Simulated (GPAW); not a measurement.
## Core-hole calculation of the Fe K edge in Fe (Im-3m)

What does one-electron theory with a core hole give for the Fe K edge of Fe (Im-3m)?

Method: X-ray absorption from dipole matrix elements to empty bands, plane-wave PAW PBE, in GPAW 26.7.0.

The database entry behind the starting cell differs from later determinations by our own check (an axis about 0.7 % long against later determinations), so it need not match the best structure at ambient conditions.

**1. The structure**

It takes space group Im-3m (No. 229, cubic). Conventional cell: a = 2.886 Å, b = 2.886 Å, c = 2.886 Å, α = 90.00°, β = 90.00°, γ = 90.00°. Nearest to Fe lie 8 Fe at 2.50 Å.

As a file:

```
Fe
1.0
    -1.44300    1.44300    1.44300
     1.44300   -1.44300    1.44300
     1.44300    1.44300   -1.44300
Fe
1
Direct
  0.00000 0.00000 0.00000
```

**2. Ground state of the crystal**

The ground state comes first: it tells whether the system has a gap, which decides how the excited electron is treated.

The input, scf.py:

```python
import numpy as np
from ase import Atoms
from ase.parallel import parprint, paropen
from gpaw import GPAW, PW, FermiDirac, Mixer, MixerDif, setup_paths
from gpaw.test import gen
setup_paths.insert(0, '.')
gen('Fe', name='nch1s', xcname='PBE', corehole=(1, 0, 0), write_xml=True)
from gpaw.mpi import world
world.barrier()

atoms = Atoms('Fe',
    cell=[[-1.443, 1.443, 1.443],
     [1.443, -1.443, 1.443],
     [1.443, 1.443, -1.443]],
    scaled_positions=[[0, 0, 0]],
    magmoms=[4.0],
    pbc=True)
atoms.calc = calc = GPAW(legacy_gpaw=True, mode=PW(430, force_complex_dtype=True), xc='PBE', setups={0: 'nch1s'},
    kpts={'size': (12, 12, 12), 'gamma': True}, occupations=FermiDirac(0.05),
    charge=0, mixer=MixerDif(0.05, 8, 50), maxiter=150,
    convergence={'density': 0.0001, 'eigenstates': 1e-6}, txt='scf.txt')
energy = atoms.get_potential_energy() + calc.get_reference_energy()
ef = calc.get_fermi_level()
out = dict(energy=energy, fermi=ef, forces=atoms.get_forces().tolist(), magmoms=atoms.get_magnetic_moments().tolist())
parprint(f'all-electron energy {energy:.4f} eV, Fermi level {ef:.4f} eV')
ev = np.array([[calc.get_eigenvalues(k, s) for k in range(len(calc.get_ibz_k_points()))] for s in range(calc.get_number_of_spins())])
out['homo'], out['lumo'], out['counts'] = ev[ev < ef].max(), ev[ev > ef].min(), sorted(set((ev < ef).sum((0, 2)).tolist()))
out['filled'] = (ev[:, 0] < ef).sum(1).tolist()
import json
with paropen('out.json', 'w') as f:
    json.dump(out, f)
```

On the command line:

```
> OMP_NUM_THREADS=1 mpirun -n 4 gpaw python scf.py
```

Numbers of over 12 decimals in the logs are rounded to 6 here.

The program printed:

```text
Input parameters:
  convergence: {density: 0.0001,
                eigenstates: 1e-06}
  kpts: {gamma: True,
         size: (12, 12, 12)}
  maxiter: 150
  mixer: {backend: pulay,
          beta: 0.05,
          method: difference,
          nmaxold: 8,
          weight: 50}
  mode: {ecut: 430.0,
         force_complex_dtype: True,
         name: pw}
  occupations: {fixmagmom: False,
                name: fermi-dirac,
                width: 0.05}
  setups: {0: nch1s}
  xc: PBE

Initialize ...

[... PAW data sets ...]

Reference energy: -34619.455178  # eV

Spin-polarized calculation.
Initial magnetic moment: 4.000000

[... convergence settings ...]
Symmetries present (total): 48
  [... symmetry matrices ...]

1728 k-points: 12 x 12 x 12 Monkhorst-Pack grid + [1/24,1/24,1/24]
72 k-points in the irreducible part of the Brillouin zone
       k-points in crystal coordinates                weights
   0:    -0.00000000   -0.00000000   -0.00000000          1/1728
   1:     0.08333333   -0.00000000   -0.00000000         12/1728
   2:     0.08333333    0.08333333   -0.08333333          6/1728
   3:     0.16666667   -0.00000000   -0.08333333         24/1728
   4:     0.16666667   -0.00000000   -0.00000000         12/1728
   5:     0.16666667    0.08333333   -0.08333333         24/1728
   6:     0.16666667    0.16666667   -0.16666667          6/1728
   7:     0.25000000   -0.08333333   -0.08333333          8/1728
   8:     0.25000000   -0.00000000   -0.08333333         48/1728
   9:     0.25000000   -0.00000000   -0.00000000         12/1728
          ...
  71:     0.50000000    0.50000000    0.50000000          1/1728

Wave functions: Plane wave expansion
  Cutoff energy: 430.000 eV
  Number of coefficients (min, max): 225, 250
  Pulay-stress correction: 0.000000 eV/Ang^3 (de/decut=0.000000)
  Using FFTW library
  Wavefunction extrapolation:
    Improved wavefunction reuse through dual PAW basis

Occupation numbers: Fermi-Dirac:
  width: 0.0500  # eV

Eigensolver
   Davidson(niter=2)

Densities:
  Coarse grid: 12*12*12 grid
  Fine grid: 24*24*24 grid
  Total Charge: 0.000000

Density mixing:
  Method: difference
  Backend: pulay
  Linear mixing parameter: 0.05
  old densities: 8
  Width of damping distribution: 1.1
  Damping of long wavelength oscillations: 50

[... Hamiltonian set-up ...]
Number of atoms: 1
Number of atomic orbitals: 9
Number of bands in calculation: 9
Number of valence electrons: 8
Bands to converge: occupied

... initialized

Initializing position-dependent things.

Density initialized from atomic densities
Creating initial wave functions:
  9 bands from LCAO basis set

       Fe

Atomic positions and initial magnetic moments

Positions:
   0 Fe     0.000000    0.000000    0.000000    ( 0.0000,  0.0000,  4.0000)

Unit cell:
           periodic     x           y           z      points  spacing
  1. axis:    yes   -1.443000    1.443000    1.443000    12     0.1701
  2. axis:    yes    1.443000   -1.443000    1.443000    12     0.1701
  3. axis:    yes    1.443000    1.443000   -1.443000    12     0.1701

  Lengths:   2.499349   2.499349   2.499349
  Angles:  109.471221 109.471221 109.471221

Effective grid spacing dv^(1/3) = 0.1909

iter:   1    -8.573556                   +4.0071
iter:   2    -8.836980   -1.34  -1.50    +3.1620
iter:   3    -8.913642   -2.07  -1.51    +2.4227
iter:   4    -8.926481   -2.57  -1.83    +2.3684
iter:   5    -9.018617   -2.39  -1.57    +2.2184
iter:   6    -8.950782   -1.82  -1.38    +2.2632
iter:   7    -8.952175   -3.18  -2.24    +2.3051
iter:   8    -8.952316c  -3.95  -2.22    +2.3233
iter:   9    -8.965699   -3.45  -2.21    +2.3202
iter:  10    -8.949521   -3.08  -1.92    +2.3160
iter:  11    -8.949523   -4.90  -2.99    +2.3143
iter:  12    -8.949618c  -5.28  -3.14    +2.3112
iter:  13    -8.949719c  -5.88  -2.94    +2.2991
iter:  14    -8.949824c  -5.33  -3.10    +2.2804
iter:  15    -8.949834c  -6.66c -3.22    +2.2806
iter:  16    -8.949929c  -4.97  -3.24    +2.2794
iter:  17    -8.949858c  -6.22c -3.02    +2.2793
iter:  18    -8.949877c  -6.75c -3.15    +2.2778
iter:  19    -8.949973c  -6.16c -3.16    +2.2733
iter:  20    -8.950066c  -5.85  -3.02    +2.2693
iter:  21    -8.950061c  -6.89c -3.22    +2.2715
iter:  22    -8.949748c  -7.07c -3.30    +2.2742
iter:  23    -8.947596c  -5.60  -3.37    +2.2735
iter:  24    -8.951540c  -6.90c -3.91    +2.2740
iter:  25    -8.951821   -8.07c -4.66c   +2.2747
iter:  26    -8.931981   -6.67c -4.59c   +2.2758
iter:  27    -8.928948   -7.16c -4.61c   +2.2767
iter:  28    -8.936794   -8.27c -4.43c   +2.2763
iter:  29    -8.948098   -6.91c -4.56c   +2.2762
iter:  30    -8.954003   -7.04c -4.96c   +2.2769
iter:  31    -8.951933   -8.04c -5.13c   +2.2761
iter:  32    -8.948940   -8.56c -5.58c   +2.2761
iter:  33    -8.950176c -10.33c -5.24c   +2.2761

Converged after 33 iterations.

Dipole moment: (-0.000000, -0.000000, 0.000000) |e|*Ang

Total magnetic moment: (0.000000, 0.000000, 2.276093)
Local magnetic moments:
   0 Fe ( 0.000000,  0.000000,  2.324541)

Energy contributions relative to reference atoms: (reference = -34619.455178)

Kinetic:         +5.027198
Potential:       -4.330080
External:        +0.000000
XC:              -9.844122
Entropy (-ST):   -0.007889
Local:           +0.200773
SIC:             +0.000000
--------------------------
Free energy:     -8.954121
Extrapolated:    -8.950176

Spin contamination: 0.072100 electrons
Showing only first 2 kpts
                      Up                     Down
 Kpt  Band  Eigenvalues  Occupancy  Eigenvalues  Occupancy
  0     2      7.12731    1.00000      9.15002    0.97005
  0     3      7.12735    1.00000      9.15003    0.97004
  0     4      8.24539    1.00000     11.07031    0.00000
  0     5      8.24539    1.00000     11.07031    0.00000

  1     2      7.11632    1.00000      9.12765    0.98064
  1     3      7.26495    1.00000      9.30251    0.60538
  1     4      8.17648    1.00000     10.97590    0.00000
  1     5      8.24932    1.00000     11.07559    0.00000

Fermi level: 9.32391

No gap
No difference between direct/indirect transitions

Forces in eV/Ang:
  0 Fe    0.00000    0.00000   -0.00000
Scalar-relativistic atomic PBE calculation for Fe (Iron, Z=26)
Core hole in 1s state (1s occupation: 2.0)
600 radial gridpoints.
|------------------------------------------------|
|------------------------------------------------|
[... the atom generator's iteration count ...]

Energy contributions:
-------------------------
Kinetic:    +1287.154936
XC:           -55.539423
Potential:  -2503.857035
-------------------------
Total:      -1272.241522

state      eigenvalue         ekin         rmax
-----------------------------------------------
1s^2.0 :  -257.112404   334.221751        0.038
2s^2.0 :   -30.117133    61.037603        0.222
2p^6.0 :   -25.668516    59.431725        0.180
3s^2.0 :    -3.454163    13.203843        0.701
3p^6.0 :    -2.206685    11.495825        0.713
3d^6.0 :    -0.275800     7.062890        0.712
4s^2.0 :    -0.194442     1.142952        2.411
4p^0.0 :    -0.048726     0.503285        3.322
-----------------------------------------------
(units: Bohr and Hartree)

Generating PAW setup
Kinetic energy of the core from tauc = 1251.891219
Cutoffs:
rc(s)=2.200
rc(p)=2.000
rc(d)=2.000
rc(vbar)=1.800
rc(comp)=2.000
rc(nct)=2.200

Kinetic energy of the core states: 1242.491691
Charge: 0.0
Core electrons: 18.0
Valence electrons: 8.0
Pseudo-core charge: 0.879533
Shape function alpha=2.500
Pseudo-electron charge 4.966873
state    eigenvalue         norm
--------------------------------
4s(2) :    -0.194442     1.026987
*s    :     0.805558
4p(0) :    -0.048726     0.992034
*p    :     0.951274
3d(6) :    -0.275800     0.338894
*d    :     0.724200
--------------------------------

Diagonalizing with gridspacing h=0.050

state   all-electron     PAW
-------------------------------
4s:      -0.194442    -0.194526
4p:      -0.048726    -0.048735
3d:      -0.275800    -0.276264
*f:                    0.069165
-------------------------------
all-electron energy -34628.4054 eV, Fermi level 9.3239 eV
```

Run time: 8 s. Hardware: 4 MPI ranks of Intel Xeon Platinum 8488C (Sapphire Rapids), shared host; peak memory 0.17 GiB; 31 s of CPU time.

The mesh shows no gap, so the system is treated as a metal and the core electron is put at the Fermi level (neutral cell).

Site moments (μB): 2.33.

**3. Spectrum without a core hole, Fe atom 1**

This cheap baseline ignores the attraction of the hole: it shows the absorber's empty states as they are in the ground state. The data set with a hole of occupation 0 only carries the core orbital.

The absorber has 8 Fe at 2.50 Å and 6 Fe at 2.89 Å (cube and octahedron, as in bcc, site symmetry m-3m).

The input, xas.py:

```python
import numpy as np
from ase import Atoms
from ase.parallel import parprint, paropen
from gpaw import GPAW, PW, FermiDirac, Mixer, MixerDif, setup_paths
from gpaw.test import gen
setup_paths.insert(0, '.')
gen('Fe', name='nch1s', xcname='PBE', corehole=(1, 0, 0), write_xml=True)
from gpaw.mpi import world
world.barrier()

atoms = Atoms('Fe',
    cell=[[-1.443, 1.443, 1.443],
     [1.443, -1.443, 1.443],
     [1.443, 1.443, -1.443]],
    scaled_positions=[[0, 0, 0]],
    magmoms=[4.0],
    pbc=True)
atoms.calc = calc = GPAW(legacy_gpaw=True, mode=PW(430, force_complex_dtype=True), xc='PBE', setups={0: 'nch1s'},
    kpts={'size': (16, 16, 16), 'gamma': True}, occupations=FermiDirac(0.1),
    charge=0, mixer=MixerDif(0.05, 8, 50), maxiter=150,
    convergence={'density': 0.0001, 'eigenstates': 1e-6}, txt='scf.txt')
energy = atoms.get_potential_energy() + calc.get_reference_energy()
ef = calc.get_fermi_level()
out = dict(energy=energy, fermi=ef, forces=atoms.get_forces().tolist(), magmoms=atoms.get_magnetic_moments().tolist())
parprint(f'all-electron energy {energy:.4f} eV, Fermi level {ef:.4f} eV')
ev = np.array([[calc.get_eigenvalues(k, s) for k in range(len(calc.get_ibz_k_points()))] for s in range(calc.get_number_of_spins())])
out['homo'], out['lumo'], out['counts'] = ev[ev < ef].max(), ev[ev > ef].min(), sorted(set((ev < ef).sum((0, 2)).tolist()))
out['filled'] = (ev[:, 0] < ef).sum(1).tolist()

from ase.units import Ha
from gpaw.xas import dipole_matrix_elements
nb = int(calc.get_number_of_electrons() / 2) + 16
top = nb
nscf = calc.fixed_density(kpts={'size': (8, 8, 8), 'gamma': True},
    convergence={'eigenstates': 1.0}, txt='nscf.txt')
nscf.diagonalize_full_hamiltonian(nbands=nb)
cell = atoms.cell.array
ops = [cell.T @ U.T @ np.linalg.inv(cell.T) for U in nscf.wfs.kd.symmetry.op_scc]
E = np.arange(-25, 34, 0.1)
fwhm = np.interp(E, [4, 25], [1.25, 3.5])
Y, X, zero, highest = 0, 0, 1e9, 1e9
for spin in range(nscf.get_number_of_spins()):
    wfs = nscf.wfs
    mine = wfs.bd.get_slice()  # this rank's bands
    A = dipole_matrix_elements(wfs.setups[0])
    eps = np.zeros((wfs.kd.nibzkpts, nb))
    d = np.zeros((3, A.shape[1], wfs.kd.nibzkpts, nb), complex)
    for kpt in wfs.kpt_u:
        if kpt.s == spin and 0 in kpt.P_ani:
            eps[kpt.k, mine] = kpt.eps_n * Ha
            d[:, :, kpt.k, mine] = (kpt.weight * wfs.nspins / 2) ** 0.5 * np.inner(A, kpt.P_ani[0])
    world.sum(eps)
    world.sum(d)
    T = np.einsum('amkn,bmkn->abkn', d, d.conj()).real
    T = sum(np.einsum('ai,ijkn,bj->abkn', R, T, R) for R in ops) / len(ops)
    empty = eps > ef
    zero, highest = min(zero, eps[empty].min()), min(highest, eps[:, top - 1].min())
    lines = [(eps, T, empty)] if spin == 0 else lines + [(eps, T, empty)]
for eps, T, empty in lines:
    f = np.einsum('aakn->akn', T).reshape(3, -1)
    x = eps.ravel() - zero
    w = np.interp(x, E, fwhm) / 2.35482
    g = np.exp(-0.5 * ((E[:, None] - x) / w) ** 2) / (w * (2 * np.pi) ** 0.5)
    Y = Y + (f * empty.ravel()) @ g.T
    X = X + (f * ~empty.ravel()) @ g.T
out.update(E=E.round(2).tolist(), xas=Y.tolist(), xes=X.tolist(), zero=zero, valid=highest - zero, nk=len(eps), nb=nb)
for i in range(0, len(E), 10):
    parprint(f'{E[i]:7.2f}', *(f'{v:10.3e}' for v in Y[:, i]))
import json
with paropen('out.json', 'w') as f:
    json.dump(out, f)
```

On the command line:

```
> OMP_NUM_THREADS=1 mpirun -n 4 gpaw python xas.py
```

The program printed:

```text
Input parameters:
  convergence: {density: 0.0001,
                eigenstates: 1e-06}
  kpts: {gamma: True,
         size: (16, 16, 16)}
  maxiter: 150
  mixer: {backend: pulay,
          beta: 0.05,
          method: difference,
          nmaxold: 8,
          weight: 50}
  mode: {ecut: 430.0,
         force_complex_dtype: True,
         name: pw}
  occupations: {fixmagmom: False,
                name: fermi-dirac,
[...]
4s:      -0.194442    -0.194526
4p:      -0.048726    -0.048735
3d:      -0.275800    -0.276264
*f:                    0.069165
-------------------------------
all-electron energy -34628.4013 eV, Fermi level 9.3286 eV
 -25.00 3.958e-255 3.958e-255 3.958e-255
 -24.00 2.443e-245 2.443e-245 2.443e-245
 -23.00 9.772e-236 9.772e-236 9.772e-236
 -22.00 2.530e-226 2.530e-226 2.530e-226
[...]
32.00  4.948e-07  4.948e-07  4.948e-07
  33.00  5.108e-07  5.108e-07  5.108e-07
[key lines of the parts left out:]
Converged after 20 iterations.
Dipole moment: (0.000000, -0.000000, -0.000000) |e|*Ang
Free energy:     -8.963045
Fermi level: 9.32864
```

Run time: 9.2 s. Hardware: 4 MPI ranks; peak memory 0.18 GiB; 36 s of CPU time.

The Fe K spectrum, Fe atom 1, no core hole (energy from the lowest empty level; intensity scaled to a mean of 1 over the first 20 eV):

```tsv
E (eV)	intensity
-2.0	0.00
-1.0	0.01
0.0	0.18
1.0	0.29
2.0	0.52
3.0	0.49
4.0	0.55
5.0	0.64
6.0	0.46
7.0	0.42
8.0	0.70
9.0	0.95
10.0	1.19
11.0	1.24
12.0	1.17
13.0	1.30
14.0	1.42
15.0	1.34
16.0	1.27
17.0	1.37
18.0	1.68
19.0	1.94
20.0	1.84
21.0	1.48
22.0	1.25
23.0	1.36
24.0	1.82
25.0	2.58
26.0	3.35
27.0	3.67
28.0	3.31
29.0	2.48
```

Main maxima below 28 eV (height): 4.7 eV (0.67), 10.6 eV (1.26), 14.1 eV (1.42), 19.3 eV (1.95) and 27.0 eV (3.67). A K edge sees empty p states. The weak features of the first eV are p character mixed into the empty d bands; the main 4p edge lies above them.

The same matrix elements for filled bands give the Fe K emission of Fe atom 1 (ground-state approximation; energy from the lowest empty level, largest value 1):

```tsv
E (eV)	emission
-24.00	0.00
-23.25	0.00
-22.50	0.00
-21.75	0.00
-21.00	0.00
-20.25	0.00
-19.50	0.00
-18.75	0.00
-18.00	0.00
-17.25	0.00
-16.50	0.00
-15.75	0.00
-15.00	0.00
-14.25	0.00
-13.50	0.00
-12.75	0.00
-12.00	0.00
-11.25	0.00
-10.50	0.00
-9.75	0.00
-9.00	0.00
-8.25	0.01
-7.50	0.03
-6.75	0.08
-6.00	0.15
-5.25	0.27
-4.50	0.46
-3.75	0.60
-3.00	0.81
-2.25	0.87
-1.50	0.96
-0.75	0.93
0.00	0.40
0.75	0.05
1.50	0.00
2.25	0.00
3.00	0.00
```

Emission maxima: -1.2 eV (1.00).

**4. Reference energy of the supercell**

The photon energy needs a difference of total energies, so the cell and mesh of the coming hole run are first run without a hole.

Changes to scf.py since step 2:

```diff
@@ -10,11 +10,25 @@
 
-atoms = Atoms('Fe',
-    cell=[[-1.443, 1.443, 1.443],
-     [1.443, -1.443, 1.443],
-     [1.443, 1.443, -1.443]],
-    scaled_positions=[[0, 0, 0]],
-    magmoms=[4.0],
+atoms = Atoms('Fe15',
+    cell=[[4.329, -1.443, -4.329],
+     [4.329, 4.329, -1.443],
+     [4.329, -4.329, 1.443]],
+    scaled_positions=[[0, 0, 0],
+     [0, 0.33333333, 0.33333333],
+     [0.4, 0.2, 0.4],
+     [0.2, 0.6, 0.2],
+     [0.8, 0.06666667, 0.46666667],
+     [0.6, 0.46666667, 0.26666667],
+     [0.2, 0.26666667, 0.86666667],
+     [0.4, 0.86666667, 0.06666667],
+     [0, 0.66666667, 0.66666667],
+     [0.6, 0.13333333, 0.93333333],
+     [0.8, 0.73333333, 0.13333333],
+     [0.4, 0.53333333, 0.73333333],
+     [0.2, 0.93333333, 0.53333333],
+     [0.8, 0.4, 0.8],
+     [0.6, 0.8, 0.6]],
+    magmoms=[4.0, 4.0, 4.0, 4.0, 4.0, 4.0, 4.0, 4.0, 4.0, 4.0, 4.0, 4.0, 4.0, 4.0, 4.0],
     pbc=True)
 atoms.calc = calc = GPAW(legacy_gpaw=True, mode=PW(430, force_complex_dtype=True), xc='PBE', setups={0: 'nch1s'},
-    kpts={'size': (12, 12, 12), 'gamma': True}, occupations=FermiDirac(0.05),
+    kpts={'size': (4, 4, 4), 'gamma': True}, occupations=FermiDirac(0.1),
     charge=0, mixer=MixerDif(0.05, 8, 50), maxiter=150,
```

On the command line:

```
> OMP_NUM_THREADS=1 mpirun -n 4 gpaw python scf.py
```

The program printed:

```text
Input parameters:
  convergence: {density: 0.0001,
                eigenstates: 1e-06}
  kpts: {gamma: True,
         size: (4, 4, 4)}
  maxiter: 150
  mixer: {backend: pulay,
          beta: 0.05,
          method: difference,
          nmaxold: 8,
          weight: 50}
  mode: {ecut: 430.0,
         force_complex_dtype: True,
         name: pw}
  occupations: {fixmagmom: False,
                name: fermi-dirac,
[...]
*s    :     0.805558
4p(0) :    -0.048726     0.992034
*p    :     0.951274
3d(6) :    -0.275800     0.338894
*d    :     0.724200
--------------------------------

Diagonalizing with gridspacing h=0.050

state   all-electron     PAW
-------------------------------
4s:      -0.194442    -0.194526
4p:      -0.048726    -0.048735
3d:      -0.275800    -0.276264
*f:                    0.069165
-------------------------------
all-electron energy -519426.0414 eV, Fermi level 9.3209 eV
[key lines of the parts left out:]
Converged after 23 iterations.
Dipole moment: (0.000000, -0.000000, 0.000000) |e|*Ang
Free energy:   -134.467527
Fermi level: 9.32092
```

Run time: 2 min. Hardware: 4 MPI ranks; peak memory 0.61 GiB.

Reference energy: -519426.041 eV with the cores included.

(Continued in part 2 of 3.)

[Banner, clock and machine lines of the logs are left out without a mark of their own.]

[Logs are printed without paths, hosts, clocks, repeated set-up lines and the standing remarks that a program may print on its own settings, such as how far it seeks lower states.]

[Hosts, paths, dates, database ids (printed as entryN), source tags and the programs' standing remarks are cut or masked in the printed files.]

[Lists of maxima count a maximum above −3 eV only where it reaches 4 % of the highest in the window and stands out from its surroundings by 2 % of it (1.5 % where it reaches 55 %); shoulders and weaker maxima are passed over, and of the rest the first, up to two pre-edge ones and the few strongest are named.]
